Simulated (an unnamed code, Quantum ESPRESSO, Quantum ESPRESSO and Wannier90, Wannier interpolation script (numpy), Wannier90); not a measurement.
# Spin Hall response of ZrOs

Aim: the intrinsic spin Hall conductivity of ZrOs and its change with filling.

Program: Quantum ESPRESSO and Wannier90. Level of theory: PBEsol, plane waves, spinors with spin–orbit coupling; Wannier interpolation. Results are calculated unless marked as measured.

### 1. The structure

It takes space group Pm-3m (No. 221, cubic). The conventional cell has a = 3.263 Å, b = 3.263 Å, c = 3.263 Å, α = 90.00°, β = 90.00°, γ = 90.00°. Nearest to Zr lie 8 Os at 2.83 Å. Os has 8 Zr at 2.83 Å nearest. Farther neighbours are not listed.

The cell is taken from the Crystallography Open Database. 

### 2. SCF on spinors

Without spin–orbit coupling the spin Hall conductivity of a non-magnetic crystal vanishes, so the run uses two-component states. It also sets the energy scale for the windows of the Wannier step.

Input file scf.in:

```
&control
  calculation = 'scf', prefix = 'w', outdir = './tmp', pseudo_dir = './pseudo'
/
&system
  ibrav = 0, nat = 2, ntyp = 2
  ecutwfc = 63
  occupations = 'smearing', smearing = 'fd', degauss = 0.003675
  nbnd = 55
  noncolin = .true., lspinorb = .true.
/
&electrons
  conv_thr = 1e-09, mixing_beta = 0.4, mixing_mode = 'plain', electron_maxstep = 100
/
CELL_PARAMETERS angstrom
 3.26300000 0.00000000 0.00000000
 0.00000000 3.26300000 0.00000000
 0.00000000 0.00000000 3.26300000
ATOMIC_SPECIES
 Zr 1.0 Zr.upf
 Os 1.0 Os.upf
ATOMIC_POSITIONS crystal
 Zr 0.50000000 0.50000000 0.50000000
 Os 0.00000000 0.00000000 0.00000000
K_POINTS automatic
 7 7 7 0 0 0
```

Run with:

```
> OMP_NUM_THREADS=1 mpirun -n 2 pw.x -nk 2 -in scf.in > scf.out
```

The program printed:

```text
[excerpt: banner, timings and solver notes left out]
Program PWSCF v.7.5 starts
     bravais-lattice index     =            0
     lattice parameter (alat)  =       6.1662  a.u.
     unit-cell volume          =     234.4487 (a.u.)^3
     number of atoms/cell      =            2
     number of atomic types    =            2
     number of electrons       =        28.00
     number of Kohn-Sham states=           55
     kinetic-energy cutoff     =      63.0000  Ry
     charge density cutoff     =     252.0000  Ry
     scf convergence threshold =      1.0E-09
     mixing beta               =       0.4000
     number of iterations used =            8  plain     mixing
     Exchange-correlation= PBESOL
                           (   1   4  10   8   0   0   0)
     Non magnetic calculation with spin-orbit
     celldm(1)=   6.166176  celldm(2)=   0.000000  celldm(3)=   0.000000
     celldm(4)=   0.000000  celldm(5)=   0.000000  celldm(6)=   0.000000
     crystal axes: (cart. coord. in units of alat)
               a(1) = (   1.000000   0.000000   0.000000 )
               a(2) = (   0.000000   1.000000   0.000000 )
               a(3) = (   0.000000   0.000000   1.000000 )
     reciprocal axes: (cart. coord. in units 2 pi/alat)
               b(1) = (  1.000000  0.000000  0.000000 )
               b(2) = (  0.000000  1.000000  0.000000 )
               b(3) = (  0.000000  0.000000  1.000000 )
     PseudoPot. # 1 for Zr read from file:
     ./pseudo/Zr.upf
     Pseudo is Norm-conserving + core correction, Zval = 12.0
     Generated using ONCVPSP code by D. R. Hamann
     PseudoPot. # 2 for Os read from file:
     ./pseudo/Os.upf
     Pseudo is Norm-conserving + core correction, Zval = 16.0
     Generated using ONCVPSP code by D. R. Hamann
     atomic species   valence    mass     pseudopotential
     Zr               12.00     1.00000     Zr( 1.00)
     Os               16.00     1.00000     Os( 1.00)
     48 Sym. Ops., with inversion, found
   Cartesian axes
     site n.     atom                  positions (alat units)
         1        Zr     tau(   1) = (   0.5000000   0.5000000   0.5000000  )
         2        Os     tau(   2) = (   0.0000000   0.0000000   0.0000000  )
     number of k points=    20  Fermi-Dirac smearing, width (Ry)=  0.0037
                       cart. coord. in units 2pi/alat
        k(    1) = (   0.0000000   0.0000000   0.0000000), wk =   0.0029155
        k(    2) = (   0.0000000   0.0000000   0.1428571), wk =   0.0174927
[... cut ...]
   -22.0918 -22.0918  -8.0912  -8.0912  -6.4268  -6.4268  -6.3076  -6.3076
    15.6688  15.6688  16.0784  16.0784  16.7564  16.7564  17.0572  17.0572
    17.4467  17.4467  18.2816  18.2816  20.9648  20.9648  21.3845  21.3845
    22.8205  22.8205  24.2874  24.2874  26.2617  26.2617  28.0843  28.0843
    28.5124  28.5124  31.7385  31.7385  32.2727  32.2727  33.8299  33.8299
    34.2939  34.2939  36.6279  36.6279  38.9989  38.9989  39.6928
          k = 0.2857 0.4286 0.4286 (  1985 PWs)   bands (ev):
   -65.8662 -65.8662 -34.3030 -34.3030 -28.6223 -28.6223 -22.1298 -22.1298
   -22.1012 -22.1012  -8.1288  -8.1288  -6.4725  -6.4725  -6.3520  -6.3520
    15.7329  15.7329  16.1374  16.1374  16.6247  16.6247  16.9641  16.9641
    18.2228  18.2228  18.7051  18.7051  20.8074  20.8074  21.0022  21.0022
    23.6528  23.6528  24.7280  24.7280  26.5461  26.5461  27.7776  27.7776
    28.7764  28.7764  31.0570  31.0570  32.0233  32.0233  32.7614  32.7614
    33.5935  33.5935  35.0783  35.0783  40.6003  40.6003  41.2977
          k = 0.4286 0.4286 0.4286 (  1944 PWs)   bands (ev):
   -65.8653 -65.8653 -34.3059 -34.3059 -28.6084 -28.6084 -22.1241 -22.1241
   -22.1232 -22.1232  -8.1740  -8.1740  -6.4683  -6.4683  -6.4658  -6.4658
    16.3548  16.3548  16.8068  16.8068  16.9734  16.9734  17.3870  17.3870
    17.8679  17.8679  17.9363  17.9363  20.7017  20.7017  20.7984  20.7984
    24.7056  24.7056  24.7849  24.7849  24.8056  24.8056  29.1928  29.1928
    30.6071  30.6071  30.6410  30.6410  31.1916  31.1916  32.2396  32.2396
    32.6819  32.6819  33.5398  33.5398  41.4906  41.4906  42.3285
     the Fermi energy is    19.7858 ev
!    total energy              =    -303.96677013 Ry
     estimated scf accuracy    <          6.2E-11 Ry
     smearing contrib. (-TS)   =      -0.00033440 Ry
     internal energy E=F+TS    =    -303.96643573 Ry
     The total energy is F=E-TS. E is the sum of the following terms:
     one-electron contribution =     -49.03843646 Ry
     hartree contribution      =      40.23194233 Ry
     xc contribution           =     -61.16364897 Ry
     ewald contribution        =    -233.99629263 Ry
     convergence has been achieved in   9 iterations
     XML data file, charge density, pseudopotentials, collected wavefunctions
     Called by init_run:
     Called by electrons:
     Called by c_bands:
     Called by *egterg:
     Called by h_psi:
                                        0.00s GPU  (     362 calls)
     General routines
     Parallel routines
=------------------------------------------------------------------------------=
   JOB DONE.
=------------------------------------------------------------------------------=
=------------------------------------------------------------------------------=
   JOB DONE.
=------------------------------------------------------------------------------=
```

The job ended after 22 s (2 MPI ranks of Arm Neoverse V2, shared host).

Read from the output:

```yaml
fermi_energy: 19.79 eV
```

The run, held to time reversal, converged; its Fermi energy lies at 19.79 eV on this program's zero.

### 3. States along a path

A path that lies mostly off the mesh serves as the test of the interpolation.

Input file bands.in:

```
&control
  calculation = 'bands', prefix = 'w', outdir = './tmp', pseudo_dir = './pseudo', verbosity = 'low'
/
&system
  ibrav = 0, nat = 2, ntyp = 2
  ecutwfc = 63
  occupations = 'smearing', smearing = 'fd', degauss = 0.003675
  nbnd = 55
  noncolin = .true., lspinorb = .true.
/
&electrons
  conv_thr = 1e-09, mixing_beta = 0.4, mixing_mode = 'plain', electron_maxstep = 100, diago_full_acc = .true.
/
CELL_PARAMETERS angstrom
 3.26300000 0.00000000 0.00000000
 0.00000000 3.26300000 0.00000000
 0.00000000 0.00000000 3.26300000
ATOMIC_SPECIES
 Zr 1.0 Zr.upf
 Os 1.0 Os.upf
ATOMIC_POSITIONS crystal
 Zr 0.50000000 0.50000000 0.50000000
 Os 0.00000000 0.00000000 0.00000000
K_POINTS crystal_b
6
 0.00000000 0.00000000 0.00000000 10
 0.00000000 0.50000000 0.00000000 10
 0.50000000 0.50000000 0.00000000 10
 0.00000000 0.00000000 0.00000000 10
 0.50000000 0.50000000 0.50000000 10
 0.00000000 0.50000000 0.00000000 10
```

Run with:

```
> OMP_NUM_THREADS=1 mpirun -n 2 pw.x -nk 2 -in bands.in > bands.out
```

The program printed:

```text
[excerpt: banner, timings and solver notes left out]
[banner, memory and clock lines left out]
     bravais-lattice index     =            0
     lattice parameter (alat)  =       6.1662  a.u.
     unit-cell volume          =     234.4487 (a.u.)^3
     number of atoms/cell      =            2
     number of atomic types    =            2
     number of electrons       =        28.00
     number of Kohn-Sham states=           55
     kinetic-energy cutoff     =      63.0000  Ry
     charge density cutoff     =     252.0000  Ry
     Exchange-correlation= PBESOL
[...]
-65.8699 -65.8699 -34.2895 -34.2895 -28.6872 -28.6872 -22.0923 -22.0923
   -22.0291 -22.0291  -8.0218  -8.0218  -6.3936  -6.3936  -6.0432  -6.0432
    15.2231  15.2231  16.3168  16.3168  16.3224  16.3224  17.9685  17.9685
    18.4253  18.4253  18.7429  18.7429  19.3691  19.3691  20.6916  20.6916
    20.9883  20.9883  21.0326  21.0326  23.2591  23.2591  25.5617  25.5617
    33.3995  33.3995  34.4556  34.4556  36.2003  36.2003  36.9855  36.9855
    37.3208  37.3208  37.7734  37.7734  38.3608  38.3608  39.7959
     XML data file, pseudopotentials, collected wavefunctions
                                        0.00s GPU  (     895 calls)
                                        0.00s GPU  (     895 calls)
```

The job ended after 39 s (2 MPI ranks; 78 s of CPU time).

### 4. States on the Wannier mesh

This interface needs every point of a uniform mesh, without symmetry, and many empty states for the outer window.

Input file nscf.in:

```
&control
  calculation = 'nscf', prefix = 'w', outdir = './tmp', pseudo_dir = './pseudo', verbosity = 'low'
/
&system
  ibrav = 0, nat = 2, ntyp = 2
  ecutwfc = 63
  occupations = 'smearing', smearing = 'fd', degauss = 0.003675
  nbnd = 90
  noncolin = .true., lspinorb = .true.
  nosym = .true., noinv = .true.
/
&electrons
  conv_thr = 1e-09, mixing_beta = 0.4, mixing_mode = 'plain', electron_maxstep = 100, diago_full_acc = .true.
/
CELL_PARAMETERS angstrom
 3.26300000 0.00000000 0.00000000
 0.00000000 3.26300000 0.00000000
 0.00000000 0.00000000 3.26300000
ATOMIC_SPECIES
 Zr 1.0 Zr.upf
 Os 1.0 Os.upf
ATOMIC_POSITIONS crystal
 Zr 0.50000000 0.50000000 0.50000000
 Os 0.00000000 0.00000000 0.00000000
K_POINTS crystal
64
 0.0000000000 0.0000000000 0.0000000000 0.01562500
 0.0000000000 0.0000000000 0.2500000000 0.01562500
 0.0000000000 0.0000000000 0.5000000000 0.01562500
 ... (the rest of the uniform mesh)
```

Run with:

```
> OMP_NUM_THREADS=1 mpirun -n 2 pw.x -nk 2 -in nscf.in > nscf.out
```

The program printed:

```text
[excerpt: banner, timings and solver notes left out]
[banner, memory and clock lines left out]
     bravais-lattice index     =            0
     lattice parameter (alat)  =       6.1662  a.u.
     unit-cell volume          =     234.4487 (a.u.)^3
     number of atoms/cell      =            2
     number of atomic types    =            2
     number of electrons       =        28.00
     number of Kohn-Sham states=           90
     kinetic-energy cutoff     =      63.0000  Ry
     charge density cutoff     =     252.0000  Ry
[...]
40.1901  40.1901  45.2557  45.2557  45.5174  45.5174  45.6706  45.6706
    47.5590  47.5590  48.6497  48.6497  49.1337  49.1337  49.3810  49.3810
    51.4072  51.4072  51.4138  51.4138  55.8602  55.8602  56.9594  56.9594
    57.3369  57.3369  59.1101  59.1101  59.1714  59.1714  60.4469  60.4469
    60.8989  60.8989
     the Fermi energy is    20.3242 ev
     (compare with:    19.7858 eV, computed in scf)
     XML data file, pseudopotentials, collected wavefunctions
                                        0.00s GPU  (    1193 calls)
                                        0.00s GPU  (    1193 calls)
```

The job ended after 1.8 min (2 MPI ranks).

### 5. Overlaps, projections and spin matrices

Overlaps between neighbouring points give spreads and the position operator; the spin matrices serve the spin current.

Input file pw2wan.in:

```
&inputpp
  outdir = './tmp', prefix = 'w', seedname = 'w'
  write_mmn = .true., write_amn = .true., write_spn = .true., spn_formatted = .true.
/
```

Run with:

```
> OMP_NUM_THREADS=1 mpirun -n 2 pw2wannier90.x -in pw2wan.in > pw2wannier90.out
```

The program printed:

```text
[excerpt: banner, timings and solver notes left out]
[banner, memory and clock lines left out]
     Reading nscf_save data
     ./tmp/w.save/
     IMPORTANT: XC functional enforced from input :
     Exchange-correlation= PBESOL
                           (   1   4  10   8   0   0   0)
     Any further DFT definition will be discarded
     Please, verify this is what you really want
     Reading collected, re-writing distributed wavefunctions
      Spin CASE ( non-collinear )
  Wannier mode is: standalone
  -----------------
  *** Reading nnkp
  -----------------
[...]
0.500000    0.500000    0.500000  1  1  1    1.000000
[... cut ...]
  *** Compute  A projections
  Number of local k points =       64
  AMN calculated
  ---------------
  *** Compute  M
  ---------------
  Number of local k points =       64
  MMN calculated
  ------------------
  *** Compute  Spin
  ------------------
  Number of local k points =       64
  SPIN calculated
  *** Orbital terms are not computed
  *** SHC terms are not computed
  ----------------
  *** Write bands
  ----------------
  *** Plot info is not printed
  *** Parity info is not printed
  ------------
  *** Stop pp
  ------------
     Internal routines:
     Internal routines:
```

Wall time 27 s (2 MPI ranks).

### 6. Wannier90

The subspace is chosen for smoothness across the zone with the frozen states kept; with no localisation steps the functions are the projections of the trial orbitals on that subspace.

Input file w.win:

```
num_wann = 36
num_bands = 74
exclude_bands = 1-16
dis_win_max = 57.77
dis_froz_max = 22.79
dis_num_iter = 100
dis_conv_tol = 1e-7
dis_mix_ratio = 0.8
num_iter = 0
conv_tol = 1e-6
conv_window = 4
num_print_cycles = 50
guiding_centres = true
spinors = true
spn_formatted = true
write_u_matrices = true
begin projections
f=0.500000,0.500000,0.500000:s;p;d
f=0.000000,0.000000,0.000000:s;p;d
end projections
begin unit_cell_cart
ang
 3.26300000 0.00000000 0.00000000
 0.00000000 3.26300000 0.00000000
 0.00000000 0.00000000 3.26300000
end unit_cell_cart
begin atoms_frac
Zr 0.50000000 0.50000000 0.50000000
Os 0.00000000 0.00000000 0.00000000
end atoms_frac
mp_grid = 4 4 4
begin kpoints
 0.0000000000 0.0000000000 0.0000000000
 0.0000000000 0.0000000000 0.2500000000
 0.0000000000 0.0000000000 0.5000000000
 ... (the rest of the uniform mesh)
end kpoints
```

Run with:

```
> OMP_NUM_THREADS=1 mpirun -n 2 wannier90.x w > wannier90.out
```

The program printed:

```text
[excerpt: banners, tables of k-points and intermediate centres left out]
                                    SYSTEM
                                    ------
                              Lattice Vectors (Ang)
                    a_1     3.263000   0.000000   0.000000
                    a_2     0.000000   3.263000   0.000000
                    a_3     0.000000   0.000000   3.263000
                   Unit Cell Volume:      34.74171  (Ang^3)
                        Reciprocal-Space Vectors (Ang^-1)
                    b_1     1.925585   0.000000   0.000000
                    b_2     0.000000   1.925585   0.000000
                    b_3     0.000000   0.000000   1.925585
 *----------------------------------------------------------------------------*
 |   Site       Fractional Coordinate          Cartesian Coordinate (Ang)     |
 +----------------------------------------------------------------------------+
 | zr   1   0.50000   0.50000   0.50000   |    1.63150   1.63150   1.63150    |
 | os   1   0.00000   0.00000   0.00000   |    0.00000   0.00000   0.00000    |
 *----------------------------------------------------------------------------*
                                ------------
                                K-POINT GRID
[... cut ...]
  WF centre and spread   18  (  1.631500,  1.631500,  1.631500 )     1.07990953
  WF centre and spread   19  ( -0.000000, -0.000000,  0.000000 )     2.00576849
  WF centre and spread   20  (  0.000000,  0.000000, -0.000000 )     2.00576849
  WF centre and spread   21  ( -0.000000, -0.000000, -0.000000 )     2.10190663
  WF centre and spread   22  (  0.000000,  0.000000,  0.000000 )     2.10190663
  WF centre and spread   23  ( -0.000000, -0.000000,  0.000000 )     2.10191241
  WF centre and spread   24  ( -0.000000,  0.000000, -0.000000 )     2.10191241
  WF centre and spread   25  ( -0.000000,  0.000000,  0.000000 )     2.10191241
  WF centre and spread   26  ( -0.000000,  0.000000, -0.000000 )     2.10191241
  WF centre and spread   27  (  0.000000, -0.000000,  0.000000 )     1.01780431
  WF centre and spread   28  (  0.000000, -0.000000, -0.000000 )     1.01780431
  WF centre and spread   29  ( -0.000000, -0.000000,  0.000000 )     0.95977964
  WF centre and spread   30  ( -0.000000,  0.000000, -0.000000 )     0.95977964
  WF centre and spread   31  ( -0.000000, -0.000000,  0.000000 )     0.95977964
  WF centre and spread   32  ( -0.000000,  0.000000, -0.000000 )     0.95977964
  WF centre and spread   33  (  0.000000, -0.000000,  0.000000 )     1.01780541
  WF centre and spread   34  (  0.000000, -0.000000, -0.000000 )     1.01780541
  WF centre and spread   35  ( -0.000000, -0.000000,  0.000000 )     0.95978004
  WF centre and spread   36  ( -0.000000,  0.000000, -0.000000 )     0.95978004
  Sum of centres and spreads ( 29.367000, 29.367000, 29.367000 )    58.27865435
         Spreads (Ang^2)       Omega I      =    34.634818181
        ================       Omega D      =     0.000432284
                               Omega OD     =    23.643403887
    Final Spread (Ang^2)       Omega Total  =    58.278654353
 Writing checkpoint file w.chk... done
 *---------------------------------------------------------------------------*
 |                               PLOTTING                                    |
 *---------------------------------------------------------------------------*
 *===========================================================================*
 *===========================================================================*
 All done: wannier90 exiting
```

Wannier90's subspace iteration was stopped at its cap, which is common practice; the check of the interpolation is the first test of the model.

Numbers from this step:

| Property | Result |
| --- | --- |
| gauge-invariant spread | 34.63 Å² |
| diagonal spread | 4.32e-4 Å² |
| off-diagonal spread | 23.64 Å² |
| total spread | 58.28 Å² |

(Continued in part 2 of 2.)

[Logs and program files are shortened in this print: banners, set-up blocks, solver, clock and traceback lines can be left out without a mark of their own.]

[Logs are printed without paths, hosts, clocks, repeated set-up lines and the standing remarks that a program may print on its own settings, such as how far it seeks lower states.]

[Hosts, paths, dates, database ids (printed as entryN), source tags and the programs' standing remarks are cut or masked in the printed files.]

[Where a cell is said to come from a database of computed structures, the database is the Materials Project.]

[Lattice constants of own cells that a recipe calls measured were typed without a cited source.]
